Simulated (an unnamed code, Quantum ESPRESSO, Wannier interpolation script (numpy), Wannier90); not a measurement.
# Fe: intrinsic Hall effects, part 2 of 2

Wanted: a Wannier model of Fe with spin–orbit coupling, checked against the run, and its Hall response.

Quantum ESPRESSO and Wannier90; PBE, plane waves, spinors with spin–orbit coupling; Wannier interpolation.

So far. Step 10 (Sums over the zone): On the meshes from coarse to fine the spin Hall component z:xy at 300 K reads 118, 115 and 111 (hbar/e) S/cm. The last step changes it by about 4 %, in the same direction as the step before and not much less, so it is still drifting.

## Step 10: Sums over the zone (continued)

Touching points found near the Fermi energy:

| k1 | k2 | k3 | lower band of the model | E - EF (eV) | Chern number (0: line or unresolved) |
| --- | --- | --- | --- | --- | --- |
| -0.4593 | 0.4593 | 0.2585 | 7 | 0.162 | 0 |
| 0.4593 | -0.4593 | 0.2585 | 7 | 0.162 | 0 |
| -0.4724 | -0.4724 | 0.4724 | 6 | 0.077 | 1 |
| 0.2562 | -0.2562 | 0.4515 | 7 | 0.139 | 0 |
| -0.2562 | 0.2562 | 0.4515 | 7 | 0.139 | 0 |
| -0.3949 | 0.3949 | 0.2279 | 7 | -0.124 | 0 |
| 0.3949 | -0.3949 | 0.2279 | 7 | -0.124 | 0 |
| 0.398 | -0.398 | 0.23 | 7 | -0.106 | 0 |
| -0.398 | 0.398 | 0.23 | 7 | -0.106 | 0 |
| -0.4395 | 0.4395 | 0.2519 | 7 | 0.096 | 0 |
| 0.4395 | -0.4395 | 0.2519 | 7 | 0.096 | 0 |
| -0.2617 | 0.2617 | -0.4738 | 7 | 0.195 | 0 |
| 0.2617 | -0.2617 | -0.4738 | 7 | 0.195 | 0 |
| 0.4664 | -0.4664 | 0.2602 | 7 | 0.18 | 0 |
| 0.4294 | -0.4294 | 0.2475 | 7 | 0.054 | 0 |
| -0.4294 | 0.4294 | 0.2475 | 7 | 0.054 | 0 |

Lorentzian half width 0.05 eV; sound only where both levels lie in the frozen window. The interband conductivity by photon energy:

| photon energy (eV) | Re xx = Re yy (S/cm) | Re zz (S/cm) | Re xy (S/cm) | Im xy (S/cm) |
| --- | --- | --- | --- | --- |
| 0.0000 | 2050 | 2162 | -676 | 0 |
| 0.2500 | 2244 | 2311 | -474 | -245 |
| 0.5000 | 3122 | 3127 | -351 | -229 |
| 0.7500 | 3890 | 3925 | -362 | -226 |
| 1.0000 | 4656 | 4671 | -285 | -313 |
| 1.2500 | 4855 | 4854 | -201 | -318 |
| 1.5000 | 5031 | 5033 | -149 | -294 |
| 1.7500 | 5272 | 5264 | -128 | -275 |
| 2.0000 | 5942 | 5934 | -124 | -286 |
| 2.2500 | 6593 | 6584 | -94 | -331 |
| 2.5000 | 7528 | 7508 | -16 | -399 |
| 2.7500 | 9134 | 9143 | 129 | -271 |
| 3.0000 | 9639 | 9594 | 127 | -237 |
| 3.2500 | 9488 | 9558 | 137 | -189 |
| 3.5000 | 8679 | 8683 | 151 | -157 |
| 3.7500 | 6780 | 6787 | 149 | -74 |
| 4.0000 | 4564 | 4562 | 80 | -41 |
| 4.2500 | 3715 | 3709 | 78 | -46 |
| 4.5000 | 3147 | 3148 | 56 | -56 |
| 4.7500 | 3679 | 3676 | 43 | -86 |
| 5.0000 | 3585 | 3581 | 64 | -87 |
| 5.2500 | 3420 | 3418 | 87 | -78 |
| 5.5000 | 2934 | 2935 | 91 | -64 |
| 5.7500 | 2642 | 2642 | 91 | -56 |
| 6.0000 | 2442 | 2442 | 101 | -55 |

## Step 11: Spin Hall conductivity by postw90

postw90 gives one component by its own formula, as a check of size and sign.

Contents of w.win:

```
(the same file with)
berry = true
berry_task = shc
shc_method = qiao
berry_kmesh = 63 63 63
shc_alpha = 1
shc_beta = 2
shc_gamma = 3
kubo_adpt_smr = false
kubo_smr_fixed_en_width = 0.02
fermi_energy_min = 17.3379
fermi_energy_max = 19.3379
fermi_energy_step = 0.1
```

Started as:

```
$ OMP_NUM_THREADS=1 mpirun -n 16 postw90.x w > shc.out
```

T = 0 K, mesh [63, 63, 63]. Table of spin Hall conductivity, z:xy by shift of the Fermi energy, zero at the Fermi energy typed for the model:

```
shift of the Fermi energy (eV)  spin Hall conductivity, z:xy ((hbar/e) S/cm)
                        -1.000                                           517
                        -0.900                                           276
                        -0.800                                          -169
                        -0.700                                          18.1
                        -0.600                                          45.5
                        -0.500                                          42.1
                        -0.400                                          29.5
                        -0.300                                         -72.5
                        -0.200                                            50
                        -0.100                                          47.7
                         0.000                                           166
                         0.100                                          11.4
                         0.200                                           148
                         0.300                                           385
                         0.400                                         -44.2
                         0.500                                         -69.4
                         0.600                                         -81.2
                         0.700                                         -88.9
                         0.800                                         -73.8
                         0.900                                         -40.2
                         1.000                                         -41.1
```

The scan is centred on the Fermi energy typed for the model. At zero temperature and on this coarse mesh it is a rough check: at zero shift it gives 166, and the dense sum at 300 K gave 111 for this component.

## Step 12: By hand

The volume an atom is 11.46 Å³, and its cube root, d = 2.25 Å, serves as a length scale. One conductance quantum over that length gives (e²/h)/d = 3.874×10⁻⁵ S / 2.25×10⁻⁸ cm = 1722 S/cm. The computed -715 S/cm is -0.42 of that. For a sample with a resistivity of 50 μΩ cm (σ = 2×10⁴ S/cm, a value assumed for the example) the Hall angle would be -715/20000 = -3.6 %.

## Step 13: What came out

```yaml
state: ferromagnetic
anomalous_hall_conductivity_at_300_k_yz_zx_xy: 0, 0, -715 S/cm
anomalous_nernst_conductivity_at_300_k: 0, 0, 0.2 A/(m K), in doubt
spin_hall_conductivity_z_xy_spin_current_field_at_300_k: 111 (hbar/e) S/cm
wannier_functions: 18, miss along the path 7.1 meV r.m.s. near the Fermi energy
```

At 300 K the intrinsic Hall conductivity along the spin axis is -715 S/cm. The spin Hall conductivity z:xy is 111 (hbar/e) S/cm (in doubt, see below). In doubt: the Nernst value (on a common mesh the model from a second program gives 0.0289 against 0.199 for one component) and the spin Hall value (on the coarsest mesh the averaging over the point group removed a part that isn't small against it). A shift of the Fermi energy by ±0.1 eV moves the largest component between -716 and -624 S/cm. The curvature on the map reaches about 14 Å². The search found 1 touching points with a Chern number within 0.2 eV of the Fermi energy; their charges sum to +1, so the list is not whole. In the results only the spin Hall component with the spin along the moments is given; where spin–orbit splittings are small, it also hangs on the damping of close pairs (0.02 eV here). Only the intrinsic part is computed; wherever there are carriers, scattering adds side-jump and skew parts of either sign. The typed magnetic state was kept.

Computed beside measured (counted along the magnetisation):

```
run  computed (S/cm)  measured  ratio
PBE              715      1032   0.69
```

Verdict: The last run gives 0.69 of the measured value, the right size but not more. The cited paper computes 753 S/cm itself, close to the value here, so the miss is not peculiar to this run. The direction of the moments in the measurement isn't matched here. Measured values hold side-jump and skew-scattering parts, disorder and temperature, and differ between samples; the intrinsic part is sensitive to where the functional puts states near the Fermi energy.

[Logs and program files are shortened in this print: banners, set-up blocks, solver, clock and traceback lines can be left out without a mark of their own.]

[Logs are printed without paths, hosts, clocks, repeated set-up lines and the standing remarks that a program may print on its own settings, such as how far it seeks lower states.]

[Hosts, paths, dates, database ids (printed as entryN), source tags and the programs' standing remarks are cut or masked in the printed files.]

[Where a cell is said to come from a database of computed structures, the database is the Materials Project.]

[Lattice constants of own cells that a recipe calls measured were typed without a cited source.]

[This study's Quantum ESPRESSO runs used version 7.5.]
